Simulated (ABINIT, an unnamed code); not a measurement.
## A GW run on KIO3 (R3c) in ABINIT, with inputs changed

A base run on KIO3 (R3c), then changed inputs.

Method: PBEsol and many-body steps on it, plane waves, in ABINIT 10.8.3.

Most raw output is cut from this account.

## (1) Set-up

It takes space group R3c (No. 161, trigonal). Conventional cell: a = 6.281 Å, b = 6.281 Å, c = 15.409 Å, α = 90.00°, β = 90.00°, γ = 120.00°. K has 12 O at 2.83 to 3.53 Å nearest. Nearest to I lie 3 O at 1.82 Å. Nearest to O lie 2 I at 1.82 to 2.71 Å and 4 K at 2.83 to 3.53 Å. Farther neighbours and most contacts between anions are not listed.

Structure file:

```cif
data_structure
_symmetry_space_group_name_H-M 'P 1'
_symmetry_Int_Tables_number 1
_cell_length_a 6.2876
_cell_length_b 6.2876
_cell_length_c 6.2876
_cell_angle_alpha 59.932
_cell_angle_beta 59.932
_cell_angle_gamma 59.932
_cell_volume 175.50
loop_
_atom_site_label
_atom_site_type_symbol
_atom_site_fract_x
_atom_site_fract_y
_atom_site_fract_z
_atom_site_occupancy
K1 K 0.24579 0.24579 0.24579 1
K2 K 0.74579 0.74579 0.74579 1
I3 I 0.99590 0.99590 0.99590 1
I4 I 0.49590 0.49590 0.49590 1
O5 O 0.22719 0.74006 0.85343 1
O6 O 0.85343 0.22719 0.74006 1
O7 O 0.74006 0.85343 0.22719 1
O8 O 0.72719 0.35343 0.24006 1
O9 O 0.24006 0.72719 0.35343 1
O10 O 0.35343 0.24006 0.72719 1
```

The cell and positions are those that the Materials Project relaxed with its own functionals (PBE, PBE+U or r2SCAN), kept fixed. Spin-orbit coupling is left out unless a step names it.

## (2) Screening, 2×2×2 mesh, 222 bands, screening to 141.5 eV

This step: ABINIT 10.8.3; RPA screening on PBEsol, plane waves, norm-conserving pseudopotentials.

The RPA dielectric matrix is built and inverted for each q.

File run.abi:

```
acell 3*1.0 Angstrom
rprim 
  3.140576631896 1.813212763813 5.136469555108
  -3.140576631896 1.813212763813 5.136469555108
  0.000000000000 -3.626425527694 5.136469555084
ntypat 3
znucl 19 53 8
natom 10
typat 1 1 2 2 3 3 3 3 3 3
xred 
  0.245790140000 0.245790140000 0.245790140000
  0.745790140000 0.745790140000 0.745790140000
  0.995903270000 0.995903270000 0.995903270000
  0.495903270000 0.495903270000 0.495903270000
  0.227187760000 0.740064830000 0.853433150000
  0.853433150000 0.227187760000 0.740064830000
  0.740064830000 0.853433150000 0.227187760000
  0.727187760000 0.353433150000 0.240064830000
  0.240064830000 0.727187760000 0.353433150000
  0.353433150000 0.240064830000 0.727187760000
pp_dirpath "pseudos"
pseudos "K.upf, I.upf, O.upf"
ecut 36
ngkpt 2 2 2
nshiftk 1
shiftk 0 0 0
kptopt 1
chksymbreak 0
istwfk *1
occopt 1
irdwfk 1
optdriver 3
nband 222
ecuteps 5.2
inclvkb 2
awtr 1
symchi 1
indata_prefix "in"
outdata_prefix "out"
tmpdata_prefix "tmp"
```

Run with:

```sh
> OMP_NUM_THREADS=1 mpirun -n 4 abinit run.abi > log
```

It took 4 min on 4 MPI ranks of Intel Xeon Platinum 8559C (Emerald Rapids), shared host; peak memory 3.3 GiB.

This step gave:

* ε∞ with local fields, on this mesh, along the program's q direction: 3.442
* the same without local fields: 4.090
* plasma frequency: 23.11 eV
* plane waves in the screening matrix: 645

Local fields lower ε∞ by 16 %. On a Γ-centred mesh this coarse the value itself is usually too large, while a short band sum pulls it down.

## (3) Base

The self-energy is evaluated for the states that the input lists, and the levels follow from it, in one-shot runs by the linearised quasiparticle equation.

This step: G0W0 on PBEsol, plane waves, norm-conserving pseudopotentials.

Edit run.abi of step 2 so:

```diff
@@ -31,8 +31,15 @@
 irdwfk 1
-optdriver 3
+optdriver 4
 nband 222
+gwcalctyp 0
+ecutsigx 36
+symsigma 1
+nkptgw 1
+kptgw 
+  0.0000000000 0.0000000000 0.0000000000
+bdgw 
+  33 36
 ecuteps 5.2
-inclvkb 2
-awtr 1
-symchi 1
+irdscr 1
+ppmodel 1
 indata_prefix "in"
```

Elapsed: 29 s, on 4 MPI ranks; peak memory 2.5 GiB.

This step gave:

```
G0W0 gap on the points computed              : 4.470 eV
starting gap on the mesh                     : 2.808 eV
k of the valence top                         : 0, 0, 0
k of the conduction bottom                   : 0, 0, 0
Z at the valence top                         : 0.794
Z at the conduction bottom                   : 0.82
least direct G0W0 gap on the computed points : 4.470 eV
```

The gap on the mesh goes from 2.81 eV to 4.47 eV, a correction of +1.66 eV.

## (4) More bands than the file holds

Edit run.abi of step 3 so:

```diff
@@ -32,3 +32,3 @@
 optdriver 4
-nband 222
+nband 1488
 gwcalctyp 0
```

The job ended after 3 s (4 MPI ranks; peak memory 0.16 GiB).

The run stopped with an error after 3 s.

The program's words: Number of bands stored WFK file is less than required. WFK mband: 544, self-energy nband: 1488

The fault put into this input: more bands than the file holds.

## (5) Side by side

Times are wall times on 4 MPI ranks of Intel Xeon Platinum 8559C (Emerald Rapids), shared host, good to a factor of about two. A run's time includes the screening step that it read.

```csv
run,mesh,bands,screening cutoff (eV),DFT gap (eV),gap on the mesh (eV),direct (eV),ε∞ used,time
base,2×2×2,222,141.5,2.808,4.470,4.470,3.44,4.5 min
```

## (6) Outcome

```
base         : 4.470 eV
known limits : not at the basis limit; no spin-orbit coupling; coarse k mesh
```

**Reading.** Bands and cutoff are finite, so the gap is not at the basis limit. The miss can reach some tenths of an eV and take either sign; the mesh is an error of its own. In the G0W0 run levels were corrected at 1 k point alone, so a gap called «on the mesh» is the least over those, and an edge elsewhere would be missed. The 2×2×2 mesh is coarse for this cell, which bears on the long-range parts of exchange and screening. The many-body steps are scalar-relativistic: spin-orbit coupling is not in them.

[Paths, hosts, dates, memory and timing lines, banners, echoed tables and standing remarks are left out of the program output.]

[Logs are printed without paths, hosts, clocks, repeated set-up lines and the standing remarks that a program may print on its own settings, such as how far it seeks lower states.]

[Runs of the session that timed out or met a known fault of the program may be left out.]

[Hosts, paths, dates, database ids (printed as entryN), source tags and the programs' standing remarks are cut or masked in the printed files.]

[G0W0 gaps are taken among the corrected bands and points alone; a level outside them can change the order at an edge.]

[Where the unnamed code stands beside ABINIT at settings called matched, ABINIT's density can come from a denser mesh and the files from another edition; pairs whose starting gaps differed by over 0.03 eV were left out, so agreement reads better than it is.]
